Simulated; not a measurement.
## RbGdS2: which magnetic order is lowest

Wanted: the moments of RbGdS2 and the energy of each order that was tried.

Calculated with an electronic-structure code; PBEsol with U = 6 eV on Gd f; plane-wave spin-polarised DFT, collinear, default PAW files, self-consistent single point.

### 1. The starting structure

The structure is trigonal, space group R-3m (No. 166). The conventional cell has a = 4.110 Å, b = 4.110 Å, c = 22.900 Å, α = 90.00°, β = 90.00°, γ = 120.00°. Nearest to Rb lie 6 S at 3.32 Å. Nearest to Gd lie 6 S at 2.81 Å. Nearest to S lie 3 Gd at 2.81 Å and 3 Rb at 3.32 Å. Farther neighbours and most contacts between anions are not listed.

As a file:

```cif
data_structure
_symmetry_space_group_name_H-M 'P 1'
_symmetry_Int_Tables_number 1
_cell_length_a 7.9937
_cell_length_b 7.9937
_cell_length_c 7.9937
_cell_angle_alpha 29.794
_cell_angle_beta 29.794
_cell_angle_gamma 29.794
_cell_volume 111.67
loop_
_atom_site_label
_atom_site_type_symbol
_atom_site_fract_x
_atom_site_fract_y
_atom_site_fract_z
_atom_site_occupancy
Rb1 Rb 0.00000 0.00000 0.00000 1
Gd2 Gd 0.50000 0.50000 0.50000 1
S3 S 0.23200 0.23200 0.23200 1
S4 S 0.76800 0.76800 0.76800 1
```

### 2. Start 1: ferro +

The first start has every moment pointing the same way.

input.yaml

```yaml
crystal:
  lattice:
    - [2.055, 1.1864548032, 7.6333333333]
    - [-2.055, 1.1864548032, 7.6333333333]
    - [0.0, -2.3729096064, 7.6333333333]
  atoms:
    - { symbol: Rb, position: [0.0, 0.0, 0.0] }
    - { symbol: Gd, position: [0.5, 0.5, 0.5], spin: 7.0 }
    - { symbol: S, position: [0.232, 0.232, 0.232] }
    - { symbol: S, position: [0.768, 0.768, 0.768] }
magnetization:
  spin_polarized: true
kpoints:
  mp_grid: { grid: [8, 8, 8] }
hamiltonian:
  xc: pbesol
  hubbard:
    sites: [{ species: Gd, l: f, u_eff: 6.0 }]
    projectors: ortho-atomic
scf:
  occupations: { method: fermi_dirac, width: 0.05 }
  lower_state_search: "off"
checkpoint:
  write: ground.run
  compress: false
  write_wavefunctions: false
  write_every: 100000
output:
  write_density: true
  write_potential: true
  elf: true
  volumetric_format: npy
```

Run with:

```
> dft run input.yaml --threads 4 --pin off --max-ram 8192MiB --backend cpu --events-out ev --progress --plain --runs-dir out
```

Numbers of over 12 decimals in the logs are rounded to 6 here.

Output:

```text
basis.fft_grid_basis auto: the FFT boxes are laid along the combinations [[1, -1, 0], [0, 1, 0], [0, -1, 1]] of the cell's own vectors, 4.110, 7.994 and 4.110 Å long. The dense box has 30×54×30 points. Along the cell's own vectors, as sized, it would have 54×54×54, 3.24 times as many. Of the 12 symmetry operations that the crystal satisfies within crystal.symmetry.tolerance (time reversal apart; of a slab, those that [...]
Engine: dft, aarch64-unknown-linux-gnu
Pseudopotentials: kind: paw
Pseudopotential: Rb, paw, valence charge 9, recommended cutoff 420 eV (normal), Rb.paw
Pseudopotential: Gd, paw, valence charge 18, recommended cutoff 420 eV (normal), Gd.paw
Pseudopotential: S, paw, valence charge 6, recommended cutoff 420 eV (normal), S.paw
Functional definition: PBEsol
  exchange = pbesol_x
  correlation = pbesol_c
Crystal: 4 atoms, lattice volume = 111.668 Å³
Basis set: ecut = 420 eV, 2197 PW (Γ), FFT grids on a1−a2, a2, −a2+a3
Bands: 28, of which v1, the nominal top of the filled ones, is band 20 counted from 1 (19 counted from 0)
Symmetry: 12 space group operations
Space group: R-3m (ITA 166), of the structure as read, at distance tolerance 4.8e-5 Å
Magnetic group: BNS 166.97 (UNI 1327), of the structure as read, at distance tolerance 4.8e-5 Å
k-points: 65 of 512
Non-local potential: Rb, projectors of the file, l = 0: 3, l = 1: 2, l = 2: 2
Non-local potential: Gd, projectors of the file, l = 0: 3, l = 1: 2, l = 2: 2, l = 3: 3
Non-local potential: S, projectors of the file, l = 0: 2, l = 1: 2, l = 2: 2
PAW form: soft (Blöchl's): semilocal exchange-correlation on the pseudo side does not see the compensation charge
PAW frozen core: Rb, regenerated for the run's functional, and the local potential with it (the file was generated under x = pbe(κ = 0.804, μ = 0.219515), c = pbe(β = 0.066725))
PAW frozen core: Gd, regenerated for the run's functional, and the local potential with it (the file was generated under x = pbe(κ = 0.804, μ = 0.219515), c = pbe(β = 0.066725))
PAW frozen core: S, regenerated for the run's functional, and the local potential with it (the file was generated under x = pbe(κ = 0.804, μ = 0.219515), c = pbe(β = 0.066725))
PAW one-centre angular grid: Rb, 110 points (default); XC on 64 Gauss nodes
PAW one-centre angular grid: Gd, 590 points (default); XC on 64 Gauss nodes
PAW one-centre angular grid: S, 110 points (default); XC on 64 Gauss nodes
Initial density: superposition of atomic densities (chi_scale 0.1, normalization cell, long waves kept (reshape's long-wave potential 0.08 eV rms))
Starting moments: Σ|m| = 7 μB on 1 of 4 sites
Initial wavefunctions: pseudopotential atomic-orbital guess
Functional: x = pbesol(κ = 0.804, μ = 0.123457), c = pbesol(β = 0.046)
iter 1 solved again at ethr=1.77e-3 eV; its pass at ethr=3.10e-3 eV (dr2=6.90e-1 eV) is discarded
SCF iter   1: F=—  HF=-14218.929747 eV  |F-HF|=—  |Δ(HF+E_count)|=         —  Δρ=1.57e-1 (↑1.38e-1 ↓1.57e-1)  dr2=6.92e-1  dr2_m=2.21e1  M=7.000 μB ∫|m|=7.496 μB  β_m=1.00  ethr=1.77e-3  ⟨swp⟩=1.0  Hψ=22208  notcnv=0
preconditioner: auto → Resta (q_TF=auto, 2.290 Å⁻¹)  ε∞=4.3  [insulator: Δε(μ)=1.569 eV  Ē_g=10.875 eV  σ=0.050 eV  W_gap=1.00  n_scr=28 (ndim 8)  ℏωp=19.9 eV  f_vac=0.000  D(μ)=0.00/eV (n_scr^D=0)  ε∞_Penn≈4.3]
spin=Collinear: Resta preconditioning applied to the charge; magnetization (m = ρ↑ − ρ↓) channel mixes plain (no charge-response kernel on spin).
SCF iter   2: F=—  HF=-14215.389360 eV  |F-HF|=—  |Δ(HF+E_count)|=    3.54e0  Δρ=1.76e-2 (↑1.04e-2 ↓1.76e-2)  dr2=3.55e-1  dr2_m=1.04e-1  M=7.000 μB ∫|m|=7.308 μB  β_m=1.00  ethr=1.77e-3  ⟨swp⟩=2.9  Hψ=8977  notcnv=0  defer=38
SCF iter   3: F=—  HF=-14218.491663 eV  |F-HF|=—  |Δ(HF+E_count)|=    3.10e0  Δρ=2.59e-3 (↑2.59e-3 ↓2.43e-3)  dr2=2.84e-2  dr2_m=3.24e-4  M=7.000 μB ∫|m|=7.234 μB  β_m=0.30  ethr=9.11e-4  ⟨swp⟩=2.8  Hψ=8043  notcnv=0  defer=98
SCF iter   4: F=—  HF=-14220.369827 eV  |F-HF|=—  |Δ(HF+E_count)|=    1.88e0  Δρ=2.19e-3 (↑1.74e-3 ↓2.19e-3)  dr2=1.10e-2  dr2_m=1.57e-3  M=7.000 μB ∫|m|=7.225 μB  β_m=0.30  ethr=7.27e-5  ⟨swp⟩=2.9  Hψ=7714  notcnv=0  defer=139
SCF iter   5: F=—  HF=-14221.227019 eV  |F-HF|=—  |Δ(HF+E_count)|=   8.57e-1  Δρ=2.10e-3 (↑2.10e-3 ↓1.62e-3)  dr2=1.34e-3  dr2_m=3.20e-3  M=7.000 μB ∫|m|=7.220 μB  β_m=0.30  ethr=2.82e-5  ⟨swp⟩=2.8  Hψ=7623  notcnv=0  defer=141
SCF iter   6: F=—  HF=-14221.635671 eV  |F-HF|=—  |Δ(HF+E_count)|=   4.09e-1  Δρ=1.88e-3 (↑1.19e-3 ↓1.88e-3)  dr2=9.97e-4  dr2_m=2.25e-3  M=7.000 μB ∫|m|=7.214 μB  β_m=0.30  ethr=3.43e-6  ⟨swp⟩=2.1  Hψ=7160  notcnv=0  defer=140
SCF iter   7: F=—  HF=-14221.837033 eV  |F-HF|=—  |Δ(HF+E_count)|=   2.01e-1  Δρ=1.52e-3 (↑1.52e-3 ↓1.41e-3)  dr2=1.71e-4  dr2_m=2.16e-3  M=7.000 μB ∫|m|=7.210 μB  β_m=0.30  ethr=2.56e-6  ⟨swp⟩=2.5  Hψ=7053  notcnv=0  defer=143
SCF iter   8: F=—  HF=-14221.936763 eV  |F-HF|=—  |Δ(HF+E_count)|=   9.97e-2  Δρ=1.25e-3 (↑1.25e-3 ↓1.19e-3)  dr2=3.48e-5  dr2_m=1.51e-3  M=7.000 μB ∫|m|=7.206 μB  β_m=0.30  ethr=4.39e-7  ⟨swp⟩=2.1  Hψ=6674  notcnv=0  defer=145
SCF iter   9: F=—  HF=-14221.986987 eV  |F-HF|=—  |Δ(HF+E_count)|=   5.02e-2  Δρ=1.08e-3 (↑8.20e-4 ↓1.08e-3)  dr2=7.52e-5  dr2_m=9.20e-4  M=7.000 μB ∫|m|=7.204 μB  β_m=0.30  ethr=8.91e-8  ⟨swp⟩=3.1  Hψ=6972  notcnv=0  defer=155
Mixer restart at iter 9: flushing history
spin-set hold released at iteration 9 (site moments contracting): the magnetisation degrees of freedom join the quasi-Newton model from the next iteration; the mixer history was flushed
SCF iter  10: F=—  HF=-14222.011823 eV  |F-HF|=—  |Δ(HF+E_count)|=   2.48e-2  Δρ=8.53e-4 (↑7.55e-4 ↓8.53e-4)  dr2=1.13e-5  dr2_m=6.61e-4  M=7.000 μB ∫|m|=7.203 μB  β_m=0.64  ethr=8.91e-8  ⟨swp⟩=2.6  Hψ=6860  notcnv=0  defer=155
SCF iter  11: F=—  HF=-14222.036862 eV  |F-HF|=—  |Δ(HF+E_count)|=   2.50e-2  Δρ=1.80e-4 (↑1.71e-4 ↓1.80e-4)  dr2=2.62e-6  dr2_m=3.10e-5  M=7.000 μB ∫|m|=7.199 μB  β_m=0.76  ethr=2.89e-8  ⟨swp⟩=3.0  Hψ=9351  notcnv=0  defer=153
SCF iter  12: F=—  HF=-14222.036888 eV  |F-HF|=—  |Δ(HF+E_count)|=   2.59e-5  Δρ=1.05e-4 (↑1.05e-4 ↓2.93e-5)  dr2=7.85e-6  dr2_m=4.29e-6  M=7.000 μB ∫|m|=7.199 μB  β_m=0.76  ethr=6.71e-9  ⟨swp⟩=2.9  Hψ=7676  notcnv=0  defer=141
SCF iter  13: F=—  HF=-14222.036885 eV  |F-HF|=—  |Δ(HF+E_count)|=   2.78e-6  Δρ=2.25e-5 (↑4.97e-6 ↓2.25e-5)  dr2=7.04e-7  dr2_m=1.33e-7  M=7.000 μB ∫|m|=7.199 μB  β_m=0.71  ethr=6.71e-9  ⟨swp⟩=2.0  Hψ=6051  notcnv=0  defer=141
SCF iter  14: F=—  HF=-14222.036884 eV  |F-HF|=—  |Δ(HF+E_count)|=   6.52e-7  Δρ=1.01e-5 (↑2.34e-6 ↓1.01e-5)  dr2=1.48e-7  dr2_m=2.65e-8  M=7.000 μB ∫|m|=7.199 μB  β_m=0.85  ethr=1.80e-9  ⟨swp⟩=2.1  Hψ=5174  notcnv=0  defer=141
iter 15 met the thresholds in force, and the SCF goes on: an eigenvalue changes by 0.89 meV, over its tolerance of 0.50 meV (output.eigenvalues, Limitations)
SCF iter  15: F=-14222.036884 eV  HF=-14222.036884 eV  |F-HF|=2.06e-8  |Δ(HF+E_count)|=   1.11e-7  Δρ=2.28e-6 (↑5.47e-7 ↓2.28e-6)  dr2=6.97e-9  dr2_m=1.47e-9  M=7.000 μB ∫|m|=7.199 μB  β_m=0.79  ethr=2.56e-10  ⟨swp⟩=8.4  Hψ=13269  notcnv=0
SCF iter  16: F=-14222.036884 eV  HF=-14222.036884 eV  |F-HF|=2.22e-10  |Δ(HF+E_count)|=   6.82e-9  Δρ=3.08e-7 (↑1.66e-7 ↓3.08e-7)  dr2=3.97e-10  dr2_m=1.84e-11  M=7.000 μB ∫|m|=7.199 μB  ethr=1.79e-11  ⟨swp⟩=1.1  Hψ=10254  notcnv=0
SCF 1 converged in 16 iterations: F = -14222.036884 eV  dr2 = 3.97e-10
  greatest PAW one-centre occupation: 0.998 electrons in one spin orbital (limit 2), on the Gd atom at site 1 (counted from 0), in its partial waves of l = 0
SCF converged after 16 iterations
an eigenvalue changed by more than its tolerance at an iteration that met the thresholds in force, so the SCF went on 1 time: the last check found none over its tolerance
Magnetization: 7.0000 μB (23.0000 up, 16.0000 down)
Absolute magnetization: 7.1992 μB (∫|ρ↑−ρ↓|, with the PAW one-centre terms)
Spin contamination: 0.0111 ħ² per cell (⟨S²⟩ above its minimum at these occupations)
Per-site moments (μB) at R_I (Å): [(-0.00185421, 1.369076), (6.988188, 1.157143), (-0.040699, 1.157143), (-0.040699, 1.157143)]
Free energy (F): -14222.036884 eV
Harris-Foulkes:  -14222.036884 eV  (|F-HF|=2.22e-10)
Internal energy: -14222.036884 eV  (E = F + TS)
E sigma→0 (E₀):  -14222.036884 eV
Fermi energy:    7.331394 eV
--- Per-component energies (eV) ---
  E_band       = -180.697928
  E_kinetic    = 811.154089
  E_local      = -3649.057121  (includes V_loc(G=0)·N_el)
  E_nonlocal   = 519.970513
  E_hartree    = 1438.168130
  E_xc         = -555.464042
  E_vxc        = -566.378621  (∫ρ·V_xc dr)
  E_hubbard    = 0.144780  (on-site DFT+U / exact-exchange correction)
  E_vhub       = -20.813151  (the Hubbard potential's part of the band-sum identity)
  E_paw        = -10082.913881  (= ΣΔE_a)
  E_vpaw       = -151.909305  (= ΣTr[D̂ρ^β])
  E_aug_tail   = 0.000002  (compensation charges beyond the density's cutoff)
  E_ewald      = -2704.948094
  E_core_change = 0.908740  (= ΣΔE_core)
  E_smearing   = -0.000000  (= −TS)
  E_closure    = -0.000000  (closes the sum)
  Σ components = -14222.036884   (vs F -14222.036884, Δ=0.00e0)
--- Band table (eV; the first three rows and the last of 130) ---
  k-point 0 ↑: bands = [... 16 lower, -0.5635, 3.4235, 4.5785, 4.5785, 6.1453, 6.3764, 6.3764, 9.4066, ... 4 higher]
  k-point 1 ↑: bands = [... 16 lower, -0.5725, 3.6075, 4.4866, 4.6469, 5.7295, 6.1448, 6.1797, 9.2914, ... 4 higher]
  k-point 2 ↑: bands = [... 16 lower, -0.5864, 3.9224, 4.3247, 4.7854, 4.8410, 5.8404, 6.0119, 8.9949, ... 4 higher]
  k-point 64 ↓: bands = [... 16 lower, 10.1500, 10.1500, 10.2227, 10.2467, 10.5874, 10.5874, 10.5911, 10.6801, ... 4 higher]
Occupation matrices written to <dir>
```

It took 13 s on 4 threads of Arm Neoverse V1, shared host; peak memory 0.69 GiB.

Site moment by atom:

```csv
atom,site moment (μB)
Rb1,0.00
Gd2,6.99
S3,-0.04
S4,-0.04
```

The run ends ferromagnetic, with moments up to 6.99 μB.

Spin density in the ac plane of the conventional cell at fractional y = 0.000, with atoms of Rb and Gd and S within 0.2 Å of it.

Ten even steps from '_' (-0.01 × 1e0 e/Å³) to '@' (7.21 × 1e0 e/Å³), each cell a mean:
```
____________________________
____________________________
____________________________
____________________________
____________________________
____________________________
____________________________
____________________________
____________________________
____________________________
____________________________
@@++..__________________::##
**--____________________..++
____________________________
____________________________
____________________________
____________________________
____________________________
____________________________
____________________________
____________________________
____________________________
____________________________
____________________________
```
Columns run along a (4.1 Å), rows up along c (22.9 Å), edges of the conventional cell, whose origin can differ from the input's. Atoms in or near the plane, at fractional coordinates: Rb at (0.00, 0.00), Gd at (0.00, 0.50), S at (0.00, 0.23), S at (0.00, 0.77).

Valence density in the ac plane of the conventional cell at fractional y = 0.000, with atoms of Rb and Gd and S within 0.2 Å of it. It is the smooth field of the valence electrons, not physical close to the nuclei.

Values in units of 1e0 e/Å³, 24 rows by 14 columns, each cell a mean:
```
1.5 1.5 1.0 0.4 0.1 0.1 0.0 0.0 0.0 0.1 0.2 0.7 1.3 1.5
0.1 0.1 0.1 0.1 0.1 0.1 0.1 0.1 0.1 0.1 0.1 0.1 0.1 0.1
0.0 0.0 0.0 0.1 0.1 0.2 0.3 0.3 0.3 0.2 0.1 0.1 0.0 0.0
0.1 0.1 0.1 0.1 0.1 0.2 0.3 0.3 0.2 0.2 0.1 0.1 0.1 0.1
0.6 0.6 0.4 0.3 0.2 0.1 0.1 0.2 0.1 0.2 0.2 0.3 0.5 0.6
0.5 1.0 1.0 0.6 0.3 0.1 0.1 0.1 0.1 0.2 0.4 0.8 1.1 0.8
0.6 0.5 0.4 0.2 0.1 0.1 0.0 0.0 0.0 0.1 0.1 0.3 0.4 0.6
0.0 0.0 0.0 0.0 0.1 0.1 0.2 0.2 0.1 0.1 0.1 0.0 0.0 0.0
0.0 0.0 0.0 0.0 0.1 0.1 0.1 0.2 0.1 0.1 0.0 0.0 0.0 0.0
0.0 0.0 0.0 0.1 0.1 0.1 0.1 0.1 0.1 0.1 0.1 0.0 0.0 0.0
0.3 0.2 0.2 0.1 0.2 0.2 0.2 0.3 0.2 0.2 0.1 0.1 0.2 0.3
8.2 5.8 2.4 0.7 0.2 0.1 0.1 0.1 0.1 0.1 0.3 1.3 3.8 7.3
6.1 4.2 1.8 0.5 0.2 0.1 0.1 0.1 0.1 0.2 0.3 0.9 2.8 5.3
0.1 0.1 0.1 0.1 0.1 0.2 0.2 0.3 0.2 0.2 0.1 0.1 0.1 0.1
0.0 0.0 0.0 0.0 0.1 0.1 0.1 0.1 0.1 0.1 0.1 0.0 0.0 0.0
0.0 0.0 0.0 0.0 0.1 0.1 0.2 0.2 0.2 0.1 0.0 0.0 0.0 0.0
0.1 0.1 0.1 0.1 0.1 0.1 0.1 0.1 0.1 0.1 0.1 0.1 0.1 0.1
0.8 0.7 0.5 0.3 0.1 0.1 0.0 0.0 0.1 0.1 0.2 0.4 0.6 0.7
0.6 1.0 1.0 0.6 0.3 0.1 0.1 0.1 0.1 0.2 0.4 0.8 1.1 0.8
0.5 0.4 0.3 0.2 0.2 0.2 0.2 0.2 0.2 0.1 0.2 0.3 0.4 0.5
0.0 0.1 0.1 0.1 0.1 0.2 0.3 0.3 0.2 0.2 0.1 0.1 0.1 0.0
0.0 0.0 0.0 0.1 0.1 0.2 0.3 0.3 0.3 0.2 0.1 0.1 0.0 0.0
0.2 0.2 0.1 0.1 0.1 0.1 0.1 0.1 0.1 0.1 0.1 0.1 0.2 0.2
1.6 1.7 1.3 0.5 0.2 0.1 0.0 0.0 0.0 0.1 0.3 0.8 1.6 1.7
```
Columns run along a (4.1 Å), rows up along c (22.9 Å), edges of the conventional cell, whose origin can differ from the input's. Atoms in or near the plane, at fractional coordinates: Rb at (0.00, 0.00), Gd at (0.00, 0.50), S at (0.00, 0.23), S at (0.00, 0.77).

[end of part 1 of 2]

[Logs and program files are shortened in this print: banners, set-up blocks, solver, clock and traceback lines can be left out without a mark of their own.]

[Logs are printed without paths, hosts, clocks, repeated set-up lines and the standing remarks that a program may print on its own settings, such as how far it seeks lower states.]

[Hosts, paths, dates, database ids (printed as entryN), source tags and the programs' standing remarks are cut or masked in the printed files.]

[Where a cell is said to come from a database of computed structures, the database is the Materials Project.]
